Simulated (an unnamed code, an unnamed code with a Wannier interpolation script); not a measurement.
Rows from a G0W0 calculation on GaBO3 (R-3c) (unnamed code; G0W0 on LDA, plane waves, PAW; 4×4×4 mesh, 320 empty bands, screening to 140 eV), in eV. Spin-orbit coupling is left out.

```csv
row,k,band,start,Σx,Σc at the solution,Vxc
A,Γ,c2,13.681,-7.754,-4.754,-13.969
B,Γ,c1,11.751,-13.472,-4.048,-18.915
C,Γ,v3,6.743,-28.063,4.573,-22.504
D,Γ,v5,6.576,-25.871,4.705,-20.135
E,Γ,c3,14.643,-11.414,-4.911,-18.127
F,Γ,v1,7.482,-27.220,4.766,-21.513
```

Q: Give the quasiparticle energies and the shift of each level.

The quasiparticle equation reads E = start + Σx + Σc(E) − Vxc.

```csv
row,E (eV),shift (eV)
A,15.143,+1.461
B,13.147,+1.396
C,5.757,−0.987
D,5.545,−1.031
E,16.444,+1.801
F,6.540,−0.942
```

Limits: not at the basis limit; no spin-orbit coupling.

Measured cost: 7.2 min on 4 threads of Arm Neoverse V2, shared host (unnamed code, G0W0, LDA, GaBO3, 10 atoms, k-mesh 4×4×4, cutoff 420 eV, 320 empty bands, screening cutoff 140 eV, contour deformation).

[Paths, hosts, dates, memory and timing lines, banners, echoed tables and standing remarks are left out of the program output.]

[Logs are printed without paths, hosts, clocks, repeated set-up lines and the standing remarks that a program may print on its own settings, such as how far it seeks lower states.]

[Runs of the session that timed out or met a known fault of the program may be left out.]

[Hosts, paths, dates, database ids (printed as entryN), source tags and the programs' standing remarks are cut or masked in the printed files.]
